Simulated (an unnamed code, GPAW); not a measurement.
**Energy-loss spectra of VO2 (model structure) at finite momentum**

What would EELS show for VO2 (model structure) at finite q? The structure is a model built here, which may or may not match a known phase. The cell is first relaxed with the unnamed code.

Calculated with GPAW 26.7.0; DFT, PBE, plane-wave PAW (GPAW data sets), scalar-relativistic, RPA, finite momentum transfer.

## 1. The starting structure

The cell holds 3 atoms: 1 V and 2 O. Its edges and angles: a = 2.637 Å, b = 2.637 Å, c = 28.382 Å, α = 90.0°, β = 90.0°, γ = 120.0°. All S replaced by O in a single layer of VS2. Vacuum lies along c. The height across the vacuum is the one that the program set for its solve, not the one typed.

Structure file:

```cif
data_structure
_symmetry_space_group_name_H-M 'P 1'
_symmetry_Int_Tables_number 1
_cell_length_a 2.6374
_cell_length_b 2.6373
_cell_length_c 28.3823
_cell_angle_alpha 90.000
_cell_angle_beta 90.000
_cell_angle_gamma 120.000
_cell_volume 170.97
loop_
_atom_site_label
_atom_site_type_symbol
_atom_site_fract_x
_atom_site_fract_y
_atom_site_fract_z
_atom_site_occupancy
V1 V 0.33333 0.66667 0.33191 1
O2 O 0.00000 0.00000 0.37227 1
O3 O 0.66667 0.33333 0.29154 1
```

## 2. Relaxation

Spectra hang on bond lengths, so the cell is first brought to its minimum.

This step: DFT, PBE, plane-wave PAW, default files, scalar-relativistic, relaxation (unnamed code).

Input file input.yaml:

```yaml
crystal:
  lattice:
    - [2.6373498076, -2.9e-09, 0.0]
    - [-1.3186749013, 2.2840119335, 0.0]
    - [0.0, 0.0, 18.84047793]
  atoms:
    - { symbol: V, position: [0.3333333333, 0.6666666667, 0.5], spin: 2.0 }
    - { symbol: O, position: [0.0, 0.0, 0.56080425] }
    - { symbol: O, position: [0.6666666667, 0.3333333333, 0.43919575] }
  periodic: [true, true, false]
magnetization:
  spin_polarized: true
kpoints:
  mp_grid: { grid: [10, 10, 1] }
scf:
  occupations: { method: fermi_dirac, width: 0.05 }
hamiltonian:
  xc: pbe
output:
  forces: true
  stress: true
relax:
  f_tol: 0.02
  max_steps: 50
  cell: {}
```

Run with:

```bash
dft run input.yaml --threads 1 --pin off --max-ram 4096MiB --backend cpu --events-out ev --progress --plain --runs-dir out
```

Numbers of over 12 decimals in the logs are rounded to 6 here.

What it wrote:

```text
[...]
cell:  # Å, volume = 204.2941 Å³
    - [2.882960, -3.1628288537800044e-9, 0]
    - [-1.441480, 2.496717, 0]
    - [0, 0, 28.382325]
  atoms:
    - { symbol: V, position: [0.333333, 0.666667, 0.331905] }
    - { symbol: O, position: [-4.160848408618184e-18, -2.080424204309091e-18, 0.367044] }
    - { symbol: O, position: [0.666667, 0.333333, 0.296766] }
[key lines of the parts left out:]
SCF converged after 7 iterations
Magnetization: -1.0000 μB (12.0000 up, 13.0000 down)
Free energy (F): -4048.935399 eV
Fermi energy:    -6.528709 eV
P = ½ c Tr σ = 0.0244 N/m
```

Wall time 87 s (1 thread of Arm Neoverse N1, shared host); peak memory 0.47 GiB.

With the open boundary the program solves in a cell lengthened to 28.4 Å along the normal; volumes below are of that cell.

The steps of the relaxation:

```
step  energy less that of the first step (eV)  largest force component (eV/Å)  volume (Å³)
   1                                   0.0000                          0.3665       170.97
   2                                  -0.4145                          0.3034       187.32
   3                                  -0.5066                          0.0979       202.42
   4                                  -0.5126                          0.0066       200.08
  5*                                  -0.5881                          0.0156       200.08
   6                                  -0.5890                          0.2665       204.36
   7                                  -0.5929                          0.0108       204.29
  8*                                  -0.5967                          0.0107       204.29
```

Relaxation steps marked * repeat the geometry before them on a plane-wave basis chosen anew for their cell, so energy and pressure can jump there.

The run keeps the 12 symmetry operations that it works with, so distortions that break them were not tested.

```
cell as run  before  after  change
      a (Å)   2.637  2.883  +9.3 %
      b (Å)   2.637  2.883  +9.3 %
```

The atoms that moved most (Å, along periodic axes as changes of fractional coordinates times the final cell, across vacuum about the mean position):

```
atom     dx     dy      dz  length
  O3  0.000  0.000   0.148   0.148
  O2  0.000  0.000  -0.148   0.148
```

The relaxed structure:

```xyz
3
Lattice="2.8830 0.0000 0.0000 -1.4415 2.4967 0.0000 0.0000 0.0000 28.3823" Properties=species:S:1:pos:R:3
V     0.0000    1.6645    9.4202
O     0.0000    0.0000   10.4176
O     1.4415    0.8322    8.4229
```

The relaxation ends with a largest force component of 0.011 eV/Å.

## 3. Ground state

First the ground state: is it a metal or has it a gap?

This step: DFT, PBE, plane-wave PAW (GPAW data sets), scalar-relativistic, ground state (GPAW 26.7.0).

The cell differs from the one that the last finished run ended in (c 28.382 → 18.840 Å).

Input file gs.py:

```python
from ase import Atoms
from ase.dft.bandgap import bandgap
from gpaw import GPAW, PW, FermiDirac

atoms = Atoms(['V', 'O', 'O'],
              cell=[[2.882959925564, -0.000000003217, 0.000000000000],
                    [-1.441479959996, 2.496716535239, 0.000000000000],
                    [0.000000000000, 0.000000000000, 18.840477930000]],
              scaled_positions=[[0.333333333333, 0.666666666667, 0.500000000000],
                                [1.000000000000, 1.000000000000, 0.552934902100],
                                [0.666666666667, 0.333333333333, 0.447065097900]],
              pbc=[True, True, False])
atoms.set_initial_magnetic_moments([2.0, 0.0, 0.0])
atoms.calc = GPAW(mode=PW(450), xc='PBE', kpts={'size': (9, 9, 1), 'gamma': True},
                  occupations=FermiDirac(0.05), maxiter=150, txt='gs.txt')
print('energy (eV)', atoms.get_potential_energy())
print('Fermi level (eV)', atoms.calc.get_fermi_level())
print('valence electrons', atoms.calc.get_number_of_electrons())
print('gap (eV)', bandgap(atoms.calc, output=None)[0])
print('direct gap (eV)', bandgap(atoms.calc, direct=True, output=None)[0])
print('moments', atoms.get_magnetic_moments().round(3).tolist())
atoms.calc.write('gs.gpw')
```

Run with:

```bash
OMP_NUM_THREADS=1 python gs.py
```

What it wrote:

```text
__  _  _
 | _ |_)|_||  |
 |__||  | ||/\| - 26.7.0

Versions:
  Python: 3.12.14
  ASE:    3.29.0
  Numpy:  2.5.5
  Scipy:  1.18.1
  Libxc:  7.0.0

Input parameters:
  mode=PW(ecut=450.000000),
  kpts=MonkhorstPack(size=(9, 9, 1), gamma=True),
  maxiter=150,
  occupations=Occupations(name='fermi-dirac', width=0.05, fixmagmom=False),
  xc=XC(name='PBE')

Diagonalizing LCAO Hamiltonian
Converting LCAO to pw mode

[...]
|          6 |        -9.844 |     1.000 |        -9.552 |     1.000 |
[...]
|         19 |         2.897 |     0.000 |         2.919 |     0.000 |
|         20 |         3.985 |     0.000 |         4.006 |     0.000 |

No gap
No difference between direct/indirect transitions
vacuum-level: 2.922  # V

--- standard output ---
energy (eV) -23.589245
Fermi level (eV) -3.612493
valence electrons 25.0
gap (eV) 0.0
direct gap (eV) 0.0
moments [0.96, -0.014, -0.014]
[key lines of the parts left out:]
Converged in 13 steps
Free energy:     -23.596520
dipole moment: (-6.030401, -5.919398, 0.000004)  # |e|*Ang
```

This step gave:

```
energy       : -23.59 eV
Fermi energy : -3.612 eV
electrons    : 25
site moments : 0.96, -0.014, -0.014 μB
```

There are states at the Fermi level within the smearing, so the occupations stay smeared.

## 4. Bands for the response

At the fixed density, many empty bands are solved on the mesh of the response, since the spectrum sums over them.

This step: DFT, PBE, plane-wave PAW (GPAW data sets), scalar-relativistic, bands at fixed density (GPAW 26.7.0).

Input file nscf.py:

```python
from ase.dft.bandgap import bandgap
from gpaw import GPAW, FermiDirac

calc = GPAW('gs.gpw').fixed_density(kpts={'size': (30, 30, 1), 'gamma': True}, nbands=48, convergence={'bands': 42},
                                    occupations=FermiDirac(0.05), txt='nscf.txt')
print('gap (eV)', bandgap(calc, output=None)[0])
print('direct gap (eV)', bandgap(calc, direct=True, output=None)[0])
print('top band over the Fermi level (eV)', min(calc.get_eigenvalues(kpt=k)[41] for k in range(len(calc.get_ibz_k_points()))) - calc.get_fermi_level())
calc.write('full.gpw', mode='all')
```

Run with:

```bash
OMP_NUM_THREADS=1 python nscf.py
```

What it wrote:

```text
Diagonalizing LCAO Hamiltonian
Converting LCAO to pw mode
convergence criteria:
- Maximum integral of absolute [eigenst]ate change: 4e-08 eV^2 / valence electron
maximum number of iterations: 150

SCF iterations
|iter     |      energy | eigst |  dens |  magmom |
|iter:   1||             | +3.36 |       |  +1.0000|
|iter:   2||             | +2.06 |       |  +1.0000|
|iter:   3||             | +1.23 |       |  +1.0000|
[...]
|iter:  16||             | -6.60 |       |  +1.0000|
|iter:  17||             | -6.93 |       |  +1.0000|
|iter:  18||             | -7.44c|       |  +1.0000|
SCF steps: 18
  __  _  _
 | _ |_)|_||  |
 |__||  | ||/\| - 26.7.0

Versions:
  Python: 3.12.14
  ASE:    3.29.0
  Numpy:  2.5.5
  Scipy:  1.18.1
  Libxc:  7.0.0

Input parameters:
  mode=PW(ecut=450.000000),
  convergence={'bands': 42},
  gpts=array([15, 15, 96]),
  kpts=MonkhorstPack(size=(30, 30, 1), gamma=True),
  maxiter=150,
  nbands=48,
  occupations=Occupations(name='fermi-dirac', width=0.05, fixmagmom=False),
  parallel={},
  xc=XC(name='PBE')

--- standard output ---
gap (eV) 0.0
direct gap (eV) 0.0
top band over the Fermi level (eV) 19.703406
```

## 5. Loss at finite momentum

The inverse dielectric function at finite momentum is what electrons and inelastic X-rays measure.

This step: DFT, PBE, plane-wave PAW (GPAW data sets), scalar-relativistic, RPA, finite momentum transfer (GPAW 26.7.0).

Input file eels.py:

```python
import numpy as np
from gpaw.response.df import DielectricFunction

df = DielectricFunction('full.gpw', frequencies={'type': 'nonlinear', 'domega0': 0.03, 'omega2': 8},
                        ecut=50,
                        eta=0.1,
                        nbands=42,
                        truncation='2D',
                        txt='df.txt')
for i, q_c in enumerate([[0.1000000000, 0.0000000000, 0.0000000000], [0.2666666667, 0.0000000000, 0.0000000000], [0.5000000000, 0.0000000000, 0.0000000000]]):
    df.get_eels_spectrum(xc='RPA', q_c=np.array(q_c), filename=f'eels_{i}.csv')
```

Run with:

```bash
OMP_NUM_THREADS=1 python eels.py
```

What it wrote:

```text
Using integrator: PointIntegrator
NonLinearFrequencyDescriptor(from 0.000 to 94.979 eV, 536 points)
Nonperiodic BCs:  [False False  True]
Using integrator: PointIntegrator
NonLinearFrequencyDescriptor(from 0.000 to 94.979 eV, 536 points)
Nonperiodic BCs:  [False False  True]
Using integrator: PointIntegrator

Calculating chi0 body with:
    Ground state adapter containing:
    Number of spins: 2
    Number of kpoints: 900
    Number of irreducible kpoints: 91
    Number of completely occupied states: 12
    Number of partially occupied states: 15

    Linear response parametrization:
    q_c: [0.1, 0.0, 0.0]
    Number of frequency points: 536
    Planewave cutoff: 50.0
    Number of bands: 42
    Number of planewaves: 117
    Broadening (eta): 0.1

Integrating chi0 body.

Symmetries of q_c:
    Direct symmetries (Uq -> q): 2
    Indirect symmetries (TUq -> q): 0
In total 2 allowed symmetries.

465 groups of equivalent kpoints. 48.333333% reduction.

Integral kind: spectral function
```

Read-outs, printed or worked out from the files:

* centre of weight of the strongest loss peak in the window: 10.18 eV

The loss function −Im 1/ε(q,E) has structure finer than the step of the table below, so its rows give means over 0.5 eV, whole bins alone (the curve runs from 0 to 19.7 eV). Peaks (eV: height): q = 0.25 Å⁻¹ 1.56: 0.506, 10.17: 1.75; q = 0.67 Å⁻¹ 1.63: 0.132, 10.74: 0.727; q = 1.26 Å⁻¹ 1.66: 0.0268, 11.10: 0.188, 13.86: 0.171.

The momentum lies along (0.87, 0.50, 0.00); shown as far as the bands summed reach, 20 eV; for a sheet the height is as the program scales it. Loss function −Im 1/ε(q,E) against energy loss; means over each step:

```
energy loss (eV)  q = 0.25 Å⁻¹  q = 0.67 Å⁻¹  q = 1.26 Å⁻¹
             0.5        0.0258       0.00455       0.00107
             1.0        0.0701        0.0111       0.00325
             1.5         0.315        0.0653        0.0127
             2.0        0.0517        0.0170       0.00441
             2.5        0.0244       0.00979       0.00284
             3.0        0.0424        0.0139       0.00668
             3.5        0.0695        0.0199        0.0114
             4.0        0.0924        0.0316        0.0156
             4.5         0.101        0.0283        0.0159
             5.0         0.108        0.0350        0.0267
             5.5        0.0987        0.0371        0.0334
             6.0         0.121        0.0377        0.0222
             6.5         0.142        0.0479        0.0192
             7.0         0.176        0.0618        0.0203
             7.5         0.225        0.0651        0.0252
             8.0         0.316        0.0729        0.0334
             8.5         0.541         0.111        0.0640
             9.0         0.683         0.154        0.0670
             9.5         0.692         0.176        0.0565
            10.0          1.37         0.242        0.0750
            10.5          1.10         0.524         0.156
            11.0         0.526         0.487         0.182
            11.5         0.304         0.196         0.101
            12.0         0.236         0.175        0.0681
            12.5         0.223         0.168        0.0636
            13.0         0.205         0.158        0.0796
            13.5         0.204         0.181         0.126
            14.0         0.195         0.199         0.154
            14.5         0.189         0.181         0.121
            15.0         0.198         0.168         0.112
            15.5         0.228         0.153         0.106
            16.0         0.253         0.158         0.109
            16.5         0.233         0.153         0.108
            17.0         0.232         0.142         0.106
            17.5         0.240         0.142         0.111
            18.0         0.247         0.159         0.106
            18.5         0.264         0.166         0.112
            19.0         0.291         0.169         0.116
```

## 6. Outcome

| Quantity | Value |
| --- | --- |
| centre of weight of the strongest loss peak in the window (loss at finite momentum, q = 0.25 per Å) | 10.2 eV |

At q = 0.25 Å⁻¹ the loss function has distinct maxima near 1.5 eV, 9.0 eV and 10.2 eV. Heights and fine structure depend on the k-mesh and the broadening typed. The window ends at 20 eV, and stronger loss can lie above it. 

[Machine, clock and banner lines and Python warnings are left out of the logs.]

[Logs are printed without paths, hosts, clocks, repeated set-up lines and the standing remarks that a program may print on its own settings, such as how far it seeks lower states.]

[Hosts, paths, dates, database ids (printed as entryN), source tags and the programs' standing remarks are cut or masked in the printed files.]
